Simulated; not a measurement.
**A convergence test on MgF2 (Sellaite): k mesh of the hybrid**

How far can the k mesh of the hybrid be lowered for the gap of MgF2 (Sellaite)?

Program: the unnamed code. Level of theory: DFT, HSE06, plane waves, PAW. Results are calculated unless marked as measured.

### 1. Starting point

Symmetry: P4_2/mnm, No. 136, tetragonal system. The conventional cell has a = 4.625 Å, b = 4.625 Å, c = 3.052 Å, α = 90.00°, β = 90.00°, γ = 90.00°. Mg has 6 F at 1.98 to 2.00 Å nearest. Nearest to F lie 3 Mg at 1.98 to 2.00 Å. Farther neighbours and most contacts between anions are not listed.

The cell and positions come from the Crystallography Open Database and are kept as given unless a step says otherwise. The default PAW set here is soft_2. Its files were made with PBE.

### 2. k mesh of the hybrid: 2×2×2

input.yaml reads:

```yaml
crystal:
  lattice:
    - [4.625, 0.0, 0.0]
    - [0.0, 4.625, 0.0]
    - [0.0, 0.0, 3.052]
  atoms:
    - { symbol: Mg, position: [0.0, 0.0, 0.0] }
    - { symbol: Mg, position: [0.5, 0.5, 0.5] }
    - { symbol: F, position: [0.303, 0.303, 0.0] }
    - { symbol: F, position: [0.197, 0.803, 0.5] }
    - { symbol: F, position: [0.697, 0.697, 0.0] }
    - { symbol: F, position: [0.803, 0.197, 0.5] }
kpoints:
  mp_grid: { grid: [2, 2, 2] }
  band_path:
    path:
      - [0.0, 0.0, 0.0]
      - [0.0, 0.5, 0.0]
      - [0.5, 0.5, 0.0]
      - [0.0, 0.0, 0.5]
      - [0.0, 0.5, 0.5]
      - [0.5, 0.5, 0.5]
    npoints: 1
hamiltonian:
  xc: hse06
scf:
  occupations: { method: fixed }
  n_extra_bands: 6
output:
  eigenvalues: true
```

Started as:

```bash
$ dft run input.yaml --threads 8 --pin off --max-ram 55296MiB --backend cuda --events-out ev --progress --plain --runs-dir out --devices 1 --max-vram 24GiB  # rebuilt from the run's record
```

Numbers of over 12 decimals in the logs are rounded to 6 here.

Log:

```text
scf.n_extra_bands = 6 over 24 filled bands (N_el = 48.0): the run solves 30 bands
exact exchange: scf.exx.singularity resolves to wigner_seitz, which cuts the screened interaction at the faces of the exchange supercell's Wigner-Seitz cell, so that each pair interacts once, at the shortest of its separations (the periodic images that this leaves out come, for a point-like exchange hole, to about 0.099 eV on a filled level). The cut falls within the interaction's reach, and what an exchange supercel [...]
GPUs: using 1 of 1 available (devices: 1).
Engine: dft, x86_64-unknown-linux-gnu
Pseudopotentials: kind: paw
Pseudopotential: Mg, paw, valence charge 10, recommended cutoff 420 eV (normal), Mg.paw
Pseudopotential: F, paw, valence charge 7, recommended cutoff 420 eV (normal), F.paw
Functional definition: HSE06
  parameter a = 0.25
  parameter omega = 0.11/bohr
  exchange = pbe_x - a*pbe_x_sr(omega) + a*exact_x_sr(omega)
  correlation = pbe_c
davidson cushion auto → on  (no smearing: the cushion is to keep the highest requested band from converging to the state above it; pin scf.eigensolver.cushion to override)
device memory: the entry about to start is reckoned to put 2.0 GiB on a device that reports 78.6 GiB free (of which the cap on the GPU budget leaves the run 24.0 GiB)
GPU FFT provider: cuFFT
GPU libraries: cuBLAS 13.8.2, cuFFT 12.4.0, cuSOLVER 12.3.4
Crystal: 6 atoms, lattice volume = 65.284 Å³
Basis set: ecut = 420 eV, 1259 PW (Γ)
Bands: 30, of which v1, the nominal top of the filled ones, is band 24 counted from 1 (23 counted from 0)
Symmetry: 16 space group operations
Space group: P42/mnm (ITA 136), of the structure as read, at distance tolerance 4.0e-5 Å
k-points: 6 of 8
Non-local potential: Mg, projectors of the file, l = 0: 3, l = 1: 2, l = 2: 1
Non-local potential: F, projectors of the file, l = 0: 2, l = 1: 2, l = 2: 1
PAW form: soft (Blöchl's): semilocal exchange-correlation on the pseudo side does not see the compensation charge
PAW frozen core: Mg, regenerated for the run's functional, and the local potential with it (the file was generated under x = pbe(κ = 0.804, μ = 0.219515), c = pbe(β = 0.066725))
PAW frozen core: F, regenerated for the run's functional, and the local potential with it (the file was generated under x = pbe(κ = 0.804, μ = 0.219515), c = pbe(β = 0.066725))
PAW one-centre angular grid: Mg, 110 points (default); XC on 96 Gauss nodes
PAW one-centre angular grid: F, 110 points (default); XC on 64 Gauss nodes
Initial density: superposition of atomic densities (neutral atoms: chi_scale 0, normalization atom), corrected by the library's trained network
Initial wavefunctions: pseudopotential atomic-orbital guess
GPU buffer pool allocated for 24576 grid points (all kernels)
GPU transforms: local potential and band sums: pruned to the plane-wave sphere, on 32×32×24
Functional: x = pbe(κ = 0.804, μ = 0.219515), c = pbe(β = 0.066725), warm-up for x = pbe(κ = 0.804, μ = 0.219515) + 0.25 (exact − pbe) at short range (hse, ω = 0.207870 Å⁻¹), c = pbe(β = 0.066725); HSE06 as pw.x's `hse` composes it (authors' and Libxc's form: `xc: wpbeh`)
SCF iter   1: F=—  HF=-7090.959413 eV  |F-HF|=—  |Δ(HF+E_count)|=         —  Δρ=2.15e-3  dr2=1.45e-3  ethr=1.77e-3  ⟨swp⟩=2.0  Hψ=1217  notcnv=0
preconditioner: auto → none  [insulator: Δε(μ)=7.124 eV  Ē_g=19.734 eV  n_scr=18 (ndim 8)  ℏωp=26.0 eV  f_vac=0.092]
SCF iter   2: F=-7090.959812 eV  HF=-7090.959730 eV  |F-HF|=8.23e-5  |Δ(HF+E_count)|=   3.17e-4  Δρ=1.14e-3  dr2=2.73e-4  ethr=3.02e-6  ⟨swp⟩=4.5  Hψ=542  notcnv=0
SCF 1 stopped early in 2 iterations: F = -7090.959812 eV  dr2 = 2.73e-4
  greatest PAW one-centre occupation: 1.000 electrons in one spin orbital (limit 2), on the Mg atom at site 0 (counted from 0), in its partial waves of l = 0
device memory: the entry about to start is reckoned to put 2.4 GiB on a device that reports 78.5 GiB free (of which the cap on the GPU budget leaves the run 24.0 GiB)
[...]
iter 4 solved again at ethr=1.09e-7 eV; its pass at ethr=3.72e-6 eV (dr2=5.23e-5 eV) is discarded
SCF iter   4: F=—  HF=-7091.193888 eV  |F-HF|=—  |Δ(HF+E_count)|=   5.49e-4  Δρ=3.05e-4  dr2=6.09e-5  ethr=1.09e-7  ⟨swp⟩=3.0  Hψ=863  notcnv=0
eigensolver tolerance schedule: the retry pair's looser diagonalisation over-reported the residual by 0.14 of it (diagonalisation noise at 0.14 of the residual, at the tolerance the schedule requests for it); recorded, not acted on — ethr = c·dr2/N_el stays at c = 1.0e-1
SCF iter   5: F=—  HF=-7091.193988 eV  |F-HF|=—  |Δ(HF+E_count)|=   1.01e-4  Δρ=2.33e-4  dr2=2.35e-5  ethr=9.60e-8  ⟨swp⟩=3.7  Hψ=446  notcnv=0
SCF iter   6: F=-7091.193981 eV  HF=-7091.193981 eV  |F-HF|=4.45e-8  |Δ(HF+E_count)|=   7.18e-6  Δρ=3.12e-5  dr2=1.54e-6  ethr=4.62e-8  ⟨swp⟩=3.0  Hψ=484  notcnv=0
SCF 2 stopped early in 6 iterations: F = -7091.193981 eV  dr2 = 1.54e-6
hybrid outer 1: dexx = +1.085e-2 eV, tail = 9.13e-5 eV
GPU FFT provider: cuFFT
GPU libraries: cuBLAS 13.8.2, cuFFT 12.4.0, cuSOLVER 12.3.4
GPU buffer pool allocated for 24576 grid points (all kernels)
GPU transforms: local potential and band sums: pruned to the plane-wave sphere, on 32×32×24
Exchange kernel: α = 0.2500, screened, ω = 0.2079 Å⁻¹, Wigner–Seitz truncation, v(0) = 758.7318 eV·Å³, q-mesh 2×2×2, nearest image of the exchange supercell L = 6.10 Å, pair-density grid 30×30×20, without the augmentation charges, whose exchange is taken in its separable form by FFT convolution over the k-point mesh (sized by the pseudopotential files, 32×32×24 at the most), smooth part of the exact exchange by density-matrix convolution in up to 255.2 MiB of GPU memory as planned if the GPU has room (build and FFT work areas not counted)
Frozen-core exchange: fock
SCF iter   1: F=—  HF=-7091.194247 eV  |F-HF|=—  |Δ(HF+E_count)|=         —  Δρ=5.56e-5  dr2=1.37e-6  ethr=9.51e-7  ⟨swp⟩=2.3  Hψ=402  notcnv=0
preconditioner: auto → none  [insulator: Δε(μ)=9.443 eV  Ē_g=22.602 eV  n_scr=18 (ndim 8)  ℏωp=26.0 eV  f_vac=0.112]
SCF iter   2: F=—  HF=-7091.194247 eV  |F-HF|=—  |Δ(HF+E_count)|=   3.49e-7  Δρ=2.43e-5  dr2=1.63e-7  ethr=2.44e-9  ⟨swp⟩=4.0  Hψ=588  notcnv=0
SCF iter   3: F=-7091.194247 eV  HF=-7091.194247 eV  |F-HF|=4.89e-8  |Δ(HF+E_count)|=   8.50e-8  Δρ=1.28e-5  dr2=7.09e-8  ethr=2.80e-10  ⟨swp⟩=3.2  Hψ=529  notcnv=0
SCF 3 converged in 3 iterations: F = -7091.194247 eV  dr2 = 7.09e-8
[...]
hybrid outer 2: dexx = +4.149e-7 eV, tail = 1.86e-7 eV, Δε = 2.37e-3 eV (about 2.16e-4 eV left of the loop's levels)
the search or the solves at the SCF's close seem to have found levels that the self-consistency loop had missed (the run counts 1). By its estimate they hold under 1e-12 electrons; where the run keeps them, the occupations were computed again with them
device memory: the entry about to start is reckoned to put 0.4 GiB on a device that reports 78.5 GiB free (of which the cap on the GPU budget leaves the run 24.0 GiB)
NSCF: frozen V_eff on 6 k-points
hybrid SCF converged: 2 outer / 9 inner (+2 warm-up), last move |dexx| = 4.15e-7 eV, tail = 1.86e-7 eV
Stability not checked: this state was not tested for a lower state beside it, because the functional holds exact exchange (a hybrid, or Hartree-Fock), whose exchange loop this test does not read (fock_operator; see scf.lower_state_search)
Free energy (F): -7091.194247 eV
Frozen-core exchange: fock
Harris-Foulkes:  -7091.194247 eV  (|F-HF|=4.89e-8)
Internal energy: -7091.194247 eV  (E = F + TS)
E sigma→0 (E₀):  -7091.194247 eV
Fermi energy:    0.682490 eV
--- Per-component energies (eV) ---
  E_band       = -954.879452
  E_kinetic    = 995.482720
  E_local      = -5314.952304  (includes V_loc(G=0)·N_el)
  E_nonlocal   = 477.359803
  E_hartree    = 1920.756008
  E_xc         = -305.712105
  E_vxc        = -388.911822  (∫ρ·V_xc dr)
  E_exx        = -211.035788  (= α·E_x^exact, valence–valence)
  E_paw        = -1253.345518  (= ΣΔE_a)
  E_vpaw       = -143.317704  (= ΣTr[D̂ρ^β])
  E_aug_tail   = 0.008314  (compensation charges beyond the density's cutoff)
  E_ewald      = -3399.564823
  E_core_change = -0.190554  (= ΣΔE_core)
  E_smearing   = -0.000000  (= −TS)
  E_closure    = -0.000000  (closes the sum)
  Σ components = -7091.194247   (vs F -7091.194247, Δ=9.09e-13)
--- Band table (eV; the first three rows and the last of 6) ---
  k-point 0: bands = [... 20 lower, -0.0180, 0.3895, 0.3895, 0.6825, 10.1248, 15.3819, 15.3819, 16.8649, ... 2 higher]
  k-point 1: bands = [... 20 lower, -0.5150, -0.5150, -0.2096, -0.2096, 15.0005, 15.0005, 18.1732, 18.1732, ... 2 higher]
  k-point 2: bands = [... 20 lower, -0.2845, -0.2845, 0.3027, 0.3027, 12.5884, 12.5884, 16.6552, 16.6552, ... 2 higher]
  k-point 5: bands = [... 20 lower, 0.0350, 0.0350, 0.2070, 0.2070, 16.3657, 16.3657, 16.5768, 16.5768, ... 2 higher]
```

The job ended after 2.6 s (1 × NVIDIA H100 80GB HBM3 with 8 threads of AMD EPYC 7R13 (Zen 3), shared host; peak memory 1.2 GiB; 4.9 s of CPU time).

This step gave:

| Item | Value |
| --- | --- |
| gap | 9.442 eV |
| valence top at | Γ |
| conduction bottom at | Γ |
| least direct gap | 9.442 eV |
| exact-exchange fraction | 0.25 |

The gap is direct, at Γ.

### 3. k mesh of the hybrid: 2×2×4

Changes to input.yaml since step 2:

```diff
@@ -13,3 +13,3 @@
 kpoints:
-  mp_grid: { grid: [2, 2, 2] }
+  mp_grid: { grid: [2, 2, 4] }
   band_path:
```

Log:

```text
[...]
GPUs: using 1 of 1 available (devices: 1).
[...]
GPU FFT provider: cuFFT
GPU libraries: cuBLAS 13.8.2, cuFFT 12.4.0, cuSOLVER 12.3.4
Crystal: 6 atoms, lattice volume = 65.284 Å³
Basis set: ecut = 420 eV, 1259 PW (Γ)
Bands: 30, of which v1, the nominal top of the filled ones, is band 24 counted from 1 (23 counted from 0)
[... 1 set-up line as in the run before ...]
[...]
k-points: 9 of 16
[...]
Fermi energy:    0.656168 eV
[...]
--- Band table (eV; the first three rows and the last of 9) ---
  k-point 0: bands = [... 20 lower, -0.0211, 0.3631, 0.3631, 0.6562, 10.1046, 15.3605, 15.3605, 16.8400, ... 2 higher]
  k-point 1: bands = [... 20 lower, -0.9367, 0.1462, 0.1462, 0.3392, 11.7739, 16.6471, 16.6471, 17.2097, ... 2 higher]
  k-point 2: bands = [... 20 lower, -0.5357, -0.5357, -0.2319, -0.2319, 14.9923, 14.9923, 18.1616, 18.1616, ... 2 higher]
  k-point 8: bands = [... 20 lower, 0.0126, 0.0126, 0.1816, 0.1816, 16.3588, 16.3588, 16.5712, 16.5712, ... 2 higher]
[key lines of the parts left out:]
Free energy (F): -7091.294206 eV
```

The job ended after 2.9 s (1 × NVIDIA H100 80GB HBM3 with 8 threads; peak memory 1.2 GiB).

This step gave:

```
gap                  : 9.448 eV
valence top at       : Γ
conduction bottom at : Γ
least direct gap     : 9.448 eV
```

The gap is 9.448 eV, +0.006 eV from the run before at this level.

### 4. The series

Differences are against the last row; a negative gap means that bands overlap, and a run with a band path holds that path's time. Times are wall times on 1 × NVIDIA H100 80GB HBM3 with 8 threads of AMD EPYC 7R13 (Zen 3), shared host, good to a factor of about two.

```tsv
k mesh of the hybrid	gap (eV)	direct gap (eV)	gap error (eV)	energy error (meV/atom)	irreducible k	time
2×2×2	9.442	9.442	−0.006	+16.7	6	2.6 s
2×2×4	9.448	9.448	+0.000	+0.0	9	2.9 s
```

### 5. What came out

| Property | Result |
| --- | --- |
| 2×2×2 | 9.442 eV |
| 2×2×4 | 9.448 eV |

The gap holds to 0.02 eV from 2×2×2 on, the cheapest setting tried. At 2×2×2 the gap is off by −0.006 eV and the energy by +17 meV/atom. The gap is read over the mesh and added points near the edges, so meshes differ mainly through the density and, for a hybrid, the exchange operator.

[Paths, hosts, dates, memory and timing lines, banners, echoed tables and standing remarks are left out of the program output.]

[Logs are printed without paths, hosts, clocks, repeated set-up lines and the standing remarks that a program may print on its own settings, such as how far it seeks lower states.]

[Runs of the session that timed out or met a known fault of the program may be left out.]

[Cells called generated may have been cut or substituted from an entry of the Crystallography Open Database or the Materials Project.]

[Hosts, paths, dates, database ids (printed as entryN), source tags and the programs' standing remarks are cut or masked in the printed files.]
